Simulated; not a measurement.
# Gd4Co3: which magnetic order is lowest

Wanted: the moments of Gd4Co3 and the energy of each order that was tried.

Main program and level: unnamed code; PBEsol with U = 6 eV on Gd f; plane-wave spin-polarised DFT, collinear, default PAW files, self-consistent single point.

## 1. Starting point

The cell holds 21 atoms: 12 Gd and 9 Co. Cell: a = 4.079 Å, b = 11.327 Å, c = 11.328 Å, α = 120.0°, β = 90.0°, γ = 90.0°.

## 2. Order 1, typed as ferro +++++++++++++++++++++

The first start has every moment pointing the same way.

File input.yaml:

```yaml
crystal:
  lattice:
    - [4.0785911984, 0.0, 0.0]
    - [-0.0030484851, 11.3270230434, 0.0]
    - [-0.0042234606, -5.6632033215, 9.8110791135]
  atoms:
    - { symbol: Gd, position: [0.749172, 0.135921, 0.619873], spin: 7.0 }
    - { symbol: Gd, position: [0.74959, 0.379255, 0.51602], spin: 7.0 }
    - { symbol: Gd, position: [0.749464, 0.483124, 0.862931], spin: 7.0 }
    - { symbol: Gd, position: [0.250828, 0.864079, 0.380127], spin: 7.0 }
    - { symbol: Gd, position: [0.25041, 0.620745, 0.48398], spin: 7.0 }
    - { symbol: Gd, position: [0.250536, 0.516876, 0.137069], spin: 7.0 }
    - { symbol: Gd, position: [0.750151, 0.758901, 0.775904], spin: 7.0 }
    - { symbol: Gd, position: [0.750556, 0.223557, 0.981287], spin: 7.0 }
    - { symbol: Gd, position: [0.750828, 0.016868, 0.242963], spin: 7.0 }
    - { symbol: Gd, position: [0.249849, 0.241099, 0.224096], spin: 7.0 }
    - { symbol: Gd, position: [0.249444, 0.776443, 0.018713], spin: 7.0 }
    - { symbol: Gd, position: [0.249172, 0.983132, 0.757037], spin: 7.0 }
    - { symbol: Co, position: [0.74627, 0.436355, 0.281734], spin: 2.0 }
    - { symbol: Co, position: [0.747143, 0.718464, 0.155303], spin: 2.0 }
    - { symbol: Co, position: [0.746887, 0.848141, 0.563997], spin: 2.0 }
    - { symbol: Co, position: [0.25373, 0.563645, 0.718266], spin: 2.0 }
    - { symbol: Co, position: [0.252857, 0.281536, 0.844697], spin: 2.0 }
    - { symbol: Co, position: [0.253113, 0.151859, 0.436003], spin: 2.0 }
    - { symbol: Co, position: [0.753293, 0.667363, 0.333934], spin: 2.0 }
    - { symbol: Co, position: [0.246707, 0.332637, 0.666066], spin: 2.0 }
    - { symbol: Co, position: [0.5, 0.0, 0.0], spin: 2.0 }
magnetization:
  spin_polarized: true
kpoints:
  mp_grid: { grid: [10, 4, 4] }
hamiltonian:
  xc: pbesol
  hubbard:
    sites: [{ species: Gd, l: f, u_eff: 6.0 }]
    projectors: ortho-atomic
scf:
  occupations: { method: fermi_dirac, width: 0.1 }
  lower_state_search: "off"
checkpoint:
  write: ground.run
  compress: false
  write_wavefunctions: false
  write_every: 100000
```

Launch:

```console
> dft run input.yaml --threads 32 --pin off --max-ram 92160MiB --backend cuda --events-out ev --progress --plain --runs-dir out --max-vram 78GiB
```

Numbers of over 12 decimals in the logs are rounded to 6 here.

The program printed:

```text
Engine: dft, aarch64-unknown-linux-gnu
Pseudopotentials: kind: paw
Pseudopotential: Gd, paw, valence charge 18, recommended cutoff 420 eV (normal), Gd.paw
Pseudopotential: Co, paw, valence charge 17, recommended cutoff 420 eV (normal), Co.paw
Functional definition: PBEsol
  exchange = pbesol_x
  correlation = pbesol_c
concurrent solve slots: 28 of 32 are kept, ahead of what memory takes: no pass of the eigensolver takes more rounds on 28
[...]
Crystal: 21 atoms, lattice volume = 453.255 Å³
Basis set: ecut = 420 eV, 8807 PW (Γ)
Bands: 283, of which v1, the nominal top of the filled ones, is band 185 counted from 1 (184 counted from 0)
Symmetry: 2 space group operations
Space group: P-1 (ITA 2), of the structure as read, at distance tolerance 7.7e-5 Å
Magnetic group: BNS 2.4 (UNI 4), of the structure as read, at distance tolerance 7.7e-5 Å
k-points: 84 of 160
Non-local potential: Gd, projectors of the file, l = 0: 3, l = 1: 2, l = 2: 2, l = 3: 3
Non-local potential: Co, projectors of the file, l = 0: 3, l = 1: 2, l = 2: 3, l = 3: 1
PAW form: soft (Blöchl's): semilocal exchange-correlation on the pseudo side does not see the compensation charge
PAW frozen core: Gd, regenerated for the run's functional, and the local potential with it (the file was generated under x = pbe(κ = 0.804, μ = 0.219515), c = pbe(β = 0.066725))
PAW frozen core: Co, regenerated for the run's functional, and the local potential with it (the file was generated under x = pbe(κ = 0.804, μ = 0.219515), c = pbe(β = 0.066725))
PAW one-centre angular grid: Gd, 590 points (default); XC on 64 Gauss nodes
PAW one-centre angular grid: Co, 590 points (default); XC on 64 Gauss nodes
Initial density: superposition of atomic densities (chi_scale 0.1, normalization cell, long waves kept (reshape's long-wave potential 0.17 eV rms))
Starting moments: Σ|m| = 102 μB on 21 of 21 sites
Initial wavefunctions: pseudopotential atomic-orbital guess
[...]
Functional: x = pbesol(κ = 0.804, μ = 0.123457), c = pbesol(β = 0.046)
SCF iter   1: F=—  HF=-156537.251490 eV  |F-HF|=—  |Δ(HF+E_count)|=         —  Δρ=2.93e-1 (↑2.35e-1 ↓2.93e-1)  dr2=6.13e1  dr2_m=2.84e2  M=99.736 μB ∫|m|=99.736 μB  β_m=0.30  ethr=3.10e-3  ⟨swp⟩=5.1  Hψ=164238  notcnv=0  defer=1092
preconditioner: auto → Kerker (q_TF=auto, 2.636 Å⁻¹)  [metal: Δε(μ)=0.000 eV  Ē_g=11.276 eV  σ=0.100 eV  W_gap=0.00  n_scr=134 (ndim 8)  ℏωp=28.8 eV  f_vac=0.000  D(μ)=27.55/eV (n_scr^D=286)]
spin=Collinear: Kerker preconditioning applied to the charge; magnetization (m = ρ↑ − ρ↓) channel mixes plain (no charge-response kernel on spin).
SCF iter   2: F=—  HF=-156556.860101 eV  |F-HF|=—  |Δ(HF+E_count)|=    1.96e1  Δρ=2.32e-1 (↑1.97e-1 ↓2.32e-1)  dr2=1.68e2  dr2_m=1.51e2  M=99.982 μB ∫|m|=99.991 μB  β_m=0.30  ethr=3.10e-3  ⟨swp⟩=3.0  Hψ=106554  notcnv=0  defer=5180
[...]
SCF iter  10: F=—  HF=-156572.198124 eV  |F-HF|=—  |Δ(HF+E_count)|=   2.07e-1  Δρ=2.39e-2 (↑2.39e-2 ↓2.14e-2)  dr2=1.12e-1  dr2_m=2.12e0  M=89.615 μB ∫|m|=89.736 μB  β_m=0.30  ethr=6.85e-5  ⟨swp⟩=2.1  Hψ=64919  notcnv=0  defer=5219
Mixer restart at iter 10: flushing history
spin-set hold released at iteration 10 (site moments contracting): the magnetisation degrees of freedom join the quasi-Newton model from the next iteration; the mixer history was flushed
SCF iter  11: F=—  HF=-156572.353365 eV  |F-HF|=—  |Δ(HF+E_count)|=   1.55e-1  Δρ=2.21e-2 (↑1.93e-2 ↓2.21e-2)  dr2=5.26e-1  dr2_m=1.66e0  M=88.996 μB ∫|m|=89.289 μB  β_m=0.65  ethr=3.05e-5  ⟨swp⟩=2.0  Hψ=76364  notcnv=0  defer=5219
SCF iter  12: F=—  HF=-156573.413732 eV  |F-HF|=—  |Δ(HF+E_count)|=    1.06e0  Δρ=5.35e-2 (↑5.35e-2 ↓5.05e-2)  dr2=5.11e1  dr2_m=8.58e-1  M=88.625 μB ∫|m|=89.772 μB  β_m=0.24  ethr=3.05e-5  ⟨swp⟩=3.9  Hψ=92655  notcnv=0  defer=5221  recentre
SCF iter  13: F=—  HF=-156572.727020 eV  |F-HF|=—  |Δ(HF+E_count)|=   6.87e-1  Δρ=2.64e-2 (↑2.64e-2 ↓1.35e-2)  dr2=4.44e0  dr2_m=8.66e-1  M=88.000 μB ∫|m|=90.045 μB  β_m=0.39  ethr=3.05e-5  ⟨swp⟩=3.2  Hψ=103210  notcnv=0  defer=5244
SCF iter  14: F=—  HF=-156573.438014 eV  |F-HF|=—  |Δ(HF+E_count)|=   7.11e-1  Δρ=3.35e-2 (↑2.86e-2 ↓3.35e-2)  dr2=1.44e1  dr2_m=4.13e-1  M=85.942 μB ∫|m|=91.538 μB  β_m=0.24  ethr=3.05e-5  ⟨swp⟩=3.2  Hψ=100632  notcnv=0  defer=5237  recentre
SCF iter  15: F=—  HF=-156572.997954 eV  |F-HF|=—  |Δ(HF+E_count)|=   4.40e-1  Δρ=1.78e-2 (↑1.55e-2 ↓1.78e-2)  dr2=3.13e0  dr2_m=3.80e-1  M=86.381 μB ∫|m|=92.056 μB  β_m=0.21  ethr=3.05e-5  ⟨swp⟩=2.1  Hψ=94710  notcnv=0  defer=5336
[...]
SCF iter  39: F=-156573.141668 eV  HF=-156573.141668 eV  |F-HF|=3.02e-8  |Δ(HF+E_count)|=   2.13e-8  Δρ=2.77e-6 (↑2.77e-6 ↓1.10e-6)  dr2=3.54e-8  dr2_m=1.00e-8  M=84.678 μB ∫|m|=98.680 μB  β_m=0.32  ethr=2.71e-11  ⟨swp⟩=2.4  Hψ=104268  notcnv=0
SCF iter  40: F=-156573.141668 eV  HF=-156573.141668 eV  |F-HF|=1.17e-7  |Δ(HF+E_count)|=   9.81e-9  Δρ=4.29e-6 (↑4.29e-6 ↓9.09e-7)  dr2=1.28e-7  dr2_m=1.36e-8  M=84.678 μB ∫|m|=98.680 μB  β_m=0.26  ethr=9.59e-12  ⟨swp⟩=1.5  Hψ=46611  notcnv=0  defer=5253  recentre
SCF iter  41: F=-156573.141668 eV  HF=-156573.141668 eV  |F-HF|=5.88e-9  |Δ(HF+E_count)|=   2.42e-9  Δρ=1.14e-6 (↑1.14e-6 ↓5.10e-7)  dr2=7.36e-9  dr2_m=1.48e-9  M=84.678 μB ∫|m|=98.680 μB  ethr=9.59e-12  ⟨swp⟩=1.9  Hψ=104196  notcnv=0
SCF 1 converged in 41 iterations: F = -156573.141668 eV  dr2 = 7.36e-9
  greatest PAW one-centre occupation: 1.002 electrons in one spin orbital (limit 2), on the Co atom at site 20 (counted from 0), in its partial waves of l = 1
SCF converged after 41 iterations
an eigenvalue changed by more than its tolerance at an iteration that met the thresholds in force, so the SCF went on 1 time: the last check found none over its tolerance
Magnetization: 84.6782 μB (226.8391 up, 142.1609 down)
Absolute magnetization: 98.6825 μB (∫|ρ↑−ρ↓|, with the PAW one-centre terms)
Spin contamination: 3.6140 ħ² per cell (⟨S²⟩ above its minimum at these occupations)
Per-site moments (μB) at R_I (Å): [(7.174843, 1.180322), (7.176298, 1.179369), (7.176289, 1.180967), (7.174843, 1.180322), (7.176298, 1.179369), (7.176289, 1.180967), (7.199698, 1.164534), (7.198582, 1.163837), (7.194712, 1.159609), (7.199698, 1.164534), (7.198582, 1.163837), (7.194712, 1.159609), (-0.752034, 0.980515), (-0.738798, 0.976292), (-0.726426, 0.980524), (-0.752034, 0.980515), (-0.7387 [...]
Free energy (F): -156573.141668 eV
Harris-Foulkes:  -156573.141668 eV  (|F-HF|=5.88e-9)
Internal energy: -156572.513780 eV  (E = F + TS)
E sigma→0 (E₀):  -156572.827724 eV
Entropy (-TS):   -0.627887 eV (-29.899 meV/atom)
Fermi energy:    14.598819 eV
--- Per-component energies (eV) ---
  E_band       = -2839.388494
  E_kinetic    = 8999.160799
  E_local      = -56416.070710  (includes V_loc(G=0)·N_el)
  E_nonlocal   = 7578.837827
  E_hartree    = 23914.152775
  E_xc         = -4213.192136
  E_vxc        = -4887.019808  (∫ρ·V_xc dr)
  E_hubbard    = 1.011036  (on-site DFT+U / exact-exchange correction)
  E_vhub       = -250.490304  (the Hubbard potential's part of the band-sum identity)
  E_paw        = -89515.239276  (= ΣΔE_a)
  E_vpaw       = -5692.103463  (= ΣTr[D̂ρ^β])
  E_aug_tail   = 0.000552  (compensation charges beyond the density's cutoff)
  E_ewald      = -46930.804469
  E_core_change = 9.629823  (= ΣΔE_core)
  E_smearing   = -0.627887  (= −TS)
  E_closure    = 0.000000  (closes the sum)
  Σ components = -156573.141668   (vs F -156573.141668, Δ=0.00e0)
Occupation matrices written to <dir>
```

Elapsed: 30 s, on 1 × NVIDIA GB200 with 32 threads of Arm Neoverse V2, shared host; peak memory 5 GiB.

The column dr2 measures how far the density is from self-consistency, as an energy; F and HF (Harris–Foulkes) agree once it is small.

Site moment by atom:

```
atom  site moment (μB)
 Gd1              7.17
 Gd2              7.18
 Gd3              7.18
 Gd4              7.17
 Gd5              7.18
 Gd6              7.18
 Gd7              7.20
 Gd8              7.20
 Gd9              7.19
Gd10              7.20
Gd11              7.20
Gd12              7.19
Co13             -0.75
Co14             -0.74
Co15             -0.73
Co16             -0.75
Co17             -0.74
Co18             -0.73
Co19             -0.83
Co20             -0.83
Co21             -0.84
```

The run ends ferrimagnetic, with moments up to 7.20 μB; some typed moments turned over.

## 3. Run 2 (ferri ++−++−−−+++−+++−−−−++)

Opposed moments come next; the k mesh has the same density, so that energies compare.

File input.yaml:

```yaml
crystal:
  lattice:
    - [4.0785911984, 0.0, 0.0]
    - [-0.0030484851, 11.3270230434, 0.0]
    - [-0.0042234606, -5.6632033215, 9.8110791135]
  atoms:
    - { symbol: Gd, position: [0.749172, 0.135921, 0.619873], spin: 7.0 }
    - { symbol: Gd, position: [0.74959, 0.379255, 0.51602], spin: 7.0 }
    - { symbol: Gd, position: [0.749464, 0.483124, 0.862931], spin: -7.0 }
    - { symbol: Gd, position: [0.250828, 0.864079, 0.380127], spin: 7.0 }
    - { symbol: Gd, position: [0.25041, 0.620745, 0.48398], spin: 7.0 }
    - { symbol: Gd, position: [0.250536, 0.516876, 0.137069], spin: -7.0 }
    - { symbol: Gd, position: [0.750151, 0.758901, 0.775904], spin: -7.0 }
    - { symbol: Gd, position: [0.750556, 0.223557, 0.981287], spin: -7.0 }
    - { symbol: Gd, position: [0.750828, 0.016868, 0.242963], spin: 7.0 }
    - { symbol: Gd, position: [0.249849, 0.241099, 0.224096], spin: 7.0 }
    - { symbol: Gd, position: [0.249444, 0.776443, 0.018713], spin: 7.0 }
    - { symbol: Gd, position: [0.249172, 0.983132, 0.757037], spin: -7.0 }
    - { symbol: Co, position: [0.74627, 0.436355, 0.281734], spin: 2.0 }
    - { symbol: Co, position: [0.747143, 0.718464, 0.155303], spin: 2.0 }
    - { symbol: Co, position: [0.746887, 0.848141, 0.563997], spin: 2.0 }
    - { symbol: Co, position: [0.25373, 0.563645, 0.718266], spin: -2.0 }
    - { symbol: Co, position: [0.252857, 0.281536, 0.844697], spin: -2.0 }
    - { symbol: Co, position: [0.253113, 0.151859, 0.436003], spin: -2.0 }
    - { symbol: Co, position: [0.753293, 0.667363, 0.333934], spin: -2.0 }
    - { symbol: Co, position: [0.246707, 0.332637, 0.666066], spin: 2.0 }
    - { symbol: Co, position: [0.5, 0.0, 0.0], spin: 2.0 }
magnetization:
  spin_polarized: true
kpoints:
  mp_grid: { grid: [10, 4, 4] }
hamiltonian:
  xc: pbesol
  hubbard:
    sites: [{ species: Gd, l: f, u_eff: 6.0 }]
    projectors: ortho-atomic
scf:
  occupations: { method: fermi_dirac, width: 0.1 }
  lower_state_search: "off"
checkpoint:
  write: ground.run
  compress: false
  write_wavefunctions: false
  write_every: 100000
```

The program printed:

```text
[...]
Crystal: 21 atoms, lattice volume = 453.255 Å³
Basis set: ecut = 420 eV, 8807 PW (Γ)
Bands: 283, of which v1, the nominal top of the filled ones, is band 185 counted from 1 (184 counted from 0)
Symmetry: 1 space group operations
[...]
k-points: 84 of 160 (time reversal used)
[...]
Starting moments: Σ|m| = 102 μB on 21 of 21 sites
[...]
SCF iter   1: F=—  HF=-156540.275584 eV  |F-HF|=—  |Δ(HF+E_count)|=         —  Δρ=2.69e-1 (↑2.56e-1 ↓2.69e-1)  dr2=4.69e1  dr2_m=2.80e2  M=15.486 μB ∫|m|=99.421 μB  β_m=0.30  ethr=3.10e-3  ⟨swp⟩=4.7  Hψ=157071  notcnv=0  defer=2257
[...]
SCF iter   2: F=—  HF=-156556.503112 eV  |F-HF|=—  |Δ(HF+E_count)|=    1.62e1  Δρ=2.04e-1 (↑1.97e-1 ↓2.04e-1)  dr2=7.79e1  dr2_m=1.46e2  M=17.035 μB ∫|m|=100.833 μB  β_m=0.30  ethr=3.10e-3  ⟨swp⟩=3.0  Hψ=99706  notcnv=0  defer=8110
[...]
SCF iter  10: F=—  HF=-156572.308856 eV  |F-HF|=—  |Δ(HF+E_count)|=   1.58e-1  Δρ=1.89e-2 (↑1.84e-2 ↓1.89e-2)  dr2=1.18e-1  dr2_m=1.42e0  M=14.762 μB ∫|m|=93.037 μB  β_m=0.30  ethr=3.61e-5  ⟨swp⟩=2.7  Hψ=73797  notcnv=0  defer=9813
[...]
SCF iter  15: F=—  HF=-156572.771915 eV  |F-HF|=—  |Δ(HF+E_count)|=   2.10e-2  Δρ=1.59e-2 (↑1.12e-2 ↓1.59e-2)  dr2=2.59e0  dr2_m=1.19e-1  M=14.274 μB ∫|m|=90.614 μB  β_m=0.26  ethr=3.20e-5  ⟨swp⟩=2.1  Hψ=80831  notcnv=0  defer=10268
[...]
SCF iter  85: F=—  HF=-156572.711843 eV  |F-HF|=—  |Δ(HF+E_count)|=   1.53e-8  Δρ=5.97e-6 (↑5.97e-6 ↓4.22e-6)  dr2=3.62e-7  dr2_m=2.54e-8  M=13.963 μB ∫|m|=91.470 μB  β_m=0.17  ethr=6.76e-11  ⟨swp⟩=2.0  Hψ=49664  notcnv=0  defer=10346
[...]
SCF iter  87: F=-156572.711843 eV  HF=-156572.711843 eV  |F-HF|=2.75e-8  |Δ(HF+E_count)|=   1.85e-8  Δρ=3.19e-6 (↑3.19e-6 ↓2.45e-6)  dr2=6.01e-8  dr2_m=1.83e-8  M=13.963 μB ∫|m|=91.470 μB  ethr=2.71e-11  ⟨swp⟩=3.0  Hψ=85874  notcnv=0
SCF 1 converged in 87 iterations: F = -156572.711843 eV  dr2 = 6.01e-8
[...]
SCF converged after 87 iterations
Magnetization: 13.9633 μB (191.4817 up, 177.5183 down)
Absolute magnetization: 91.4834 μB (∫|ρ↑−ρ↓|, with the PAW one-centre terms)
[...]
Per-site moments (μB) at R_I (Å): [(7.086863, 1.180322), (7.119210, 1.179369), (-7.073018, 1.180967), (7.121622, 1.180322), (7.093742, 1.179369), (-7.048493, 1.180967), (-7.085398, 1.164534), (-7.114091, 1.163837), (7.153829, 1.159609), (7.140818, 1.164534), (7.112398, 1.163837), (-7.103440, 1.159609), (-0.457747, 0.980515), (-0.345245, 0.976292), (-0.025599, 0.980524), (0.043434, 0.980515 [...]
Free energy (F): -156572.711843 eV
[...]
Internal energy: -156572.075400 eV  (E = F + TS)
E sigma→0 (E₀):  -156572.393621 eV
Entropy (-TS):   -0.636444 eV (-30.307 meV/atom)
Fermi energy:    14.589899 eV
[...]
Occupation matrices written to <dir>
```

The job ended after 73 s (1 × NVIDIA GB200 with 32 threads; peak memory 5.3 GiB).

Site moment by atom:

```
atom  site moment (μB)
 Gd1              7.09
 Gd2              7.12
 Gd3             -7.07
 Gd4              7.12
 Gd5              7.09
 Gd6             -7.05
 Gd7             -7.09
 Gd8             -7.11
 Gd9              7.15
Gd10              7.14
Gd11              7.11
Gd12             -7.10
Co13             -0.46
Co14             -0.35
Co15             -0.03
Co16              0.04
Co17              0.53
Co18             -0.69
Co19             -0.38
Co20             -0.14
Co21              0.06
```

The run ends ferrimagnetic, with moments up to 7.15 μB; some typed moments turned over, 20.5 meV an atom above the first run in free energy.

## 4. Order 3, typed as ferri ++−+−−−+−++−++−−−−−−−

A self-consistent run from these starting moments shows which magnetic state they lead to.

Changes to input.yaml since step 3:

```diff
@@ -10,7 +10,7 @@
     - { symbol: Gd, position: [0.250828, 0.864079, 0.380127], spin: 7.0 }
-    - { symbol: Gd, position: [0.25041, 0.620745, 0.48398], spin: 7.0 }
+    - { symbol: Gd, position: [0.25041, 0.620745, 0.48398], spin: -7.0 }
     - { symbol: Gd, position: [0.250536, 0.516876, 0.137069], spin: -7.0 }
     - { symbol: Gd, position: [0.750151, 0.758901, 0.775904], spin: -7.0 }
-    - { symbol: Gd, position: [0.750556, 0.223557, 0.981287], spin: -7.0 }
-    - { symbol: Gd, position: [0.750828, 0.016868, 0.242963], spin: 7.0 }
+    - { symbol: Gd, position: [0.750556, 0.223557, 0.981287], spin: 7.0 }
+    - { symbol: Gd, position: [0.750828, 0.016868, 0.242963], spin: -7.0 }
     - { symbol: Gd, position: [0.249849, 0.241099, 0.224096], spin: 7.0 }
@@ -20,3 +20,3 @@
     - { symbol: Co, position: [0.747143, 0.718464, 0.155303], spin: 2.0 }
-    - { symbol: Co, position: [0.746887, 0.848141, 0.563997], spin: 2.0 }
+    - { symbol: Co, position: [0.746887, 0.848141, 0.563997], spin: -2.0 }
     - { symbol: Co, position: [0.25373, 0.563645, 0.718266], spin: -2.0 }
@@ -25,4 +25,4 @@
     - { symbol: Co, position: [0.753293, 0.667363, 0.333934], spin: -2.0 }
-    - { symbol: Co, position: [0.246707, 0.332637, 0.666066], spin: 2.0 }
-    - { symbol: Co, position: [0.5, 0.0, 0.0], spin: 2.0 }
+    - { symbol: Co, position: [0.246707, 0.332637, 0.666066], spin: -2.0 }
+    - { symbol: Co, position: [0.5, 0.0, 0.0], spin: -2.0 }
 magnetization:
```

The program printed:

```text
[...]
Crystal: 21 atoms, lattice volume = 453.255 Å³
Basis set: ecut = 420 eV, 8807 PW (Γ)
Bands: 283, of which v1, the nominal top of the filled ones, is band 185 counted from 1 (184 counted from 0)
Symmetry: 1 space group operations
[...]
k-points: 84 of 160 (time reversal used)
[...]
Free energy (F): -156572.618808 eV
[...]
Internal energy: -156571.985003 eV  (E = F + TS)
E sigma→0 (E₀):  -156572.301905 eV
Entropy (-TS):   -0.633804 eV (-30.181 meV/atom)
Fermi energy:    14.583892 eV
[...]
Occupation matrices written to <dir>
[key lines of the parts left out:]
SCF converged after 76 iterations
Magnetization: -0.0170 μB (184.4915 up, 184.5085 down)
```

It took 65 s on 1 × NVIDIA GB200 with 32 threads; peak memory 5.2 GiB; 17 min of CPU time.

Site moment by atom:

```
atom  site moment (μB)
 Gd1              7.08
 Gd2              7.08
 Gd3             -7.07
 Gd4              7.06
 Gd5             -7.08
 Gd6             -7.06
 Gd7             -7.12
 Gd8              7.10
 Gd9             -7.06
Gd10              7.12
Gd11              7.07
Gd12             -7.10
Co13             -0.32
Co14              0.04
Co15              0.32
Co16              0.28
Co17             -0.09
Co18             -0.22
Co19              0.11
Co20             -0.10
Co21             -0.05
```

The run ends antiferromagnetic, with moments up to 7.12 μB; some typed moments turned over, 24.9 meV an atom above the first run in free energy.

(Continued in part 2 of 2.)

[Logs and program files are shortened in this print: banners, set-up blocks, solver, clock and traceback lines can be left out without a mark of their own.]

[Logs are printed without paths, hosts, clocks, repeated set-up lines and the standing remarks that a program may print on its own settings, such as how far it seeks lower states.]

[Hosts, paths, dates, database ids (printed as entryN), source tags and the programs' standing remarks are cut or masked in the printed files.]

[Where a cell is said to come from a database of computed structures, the database is the Materials Project.]
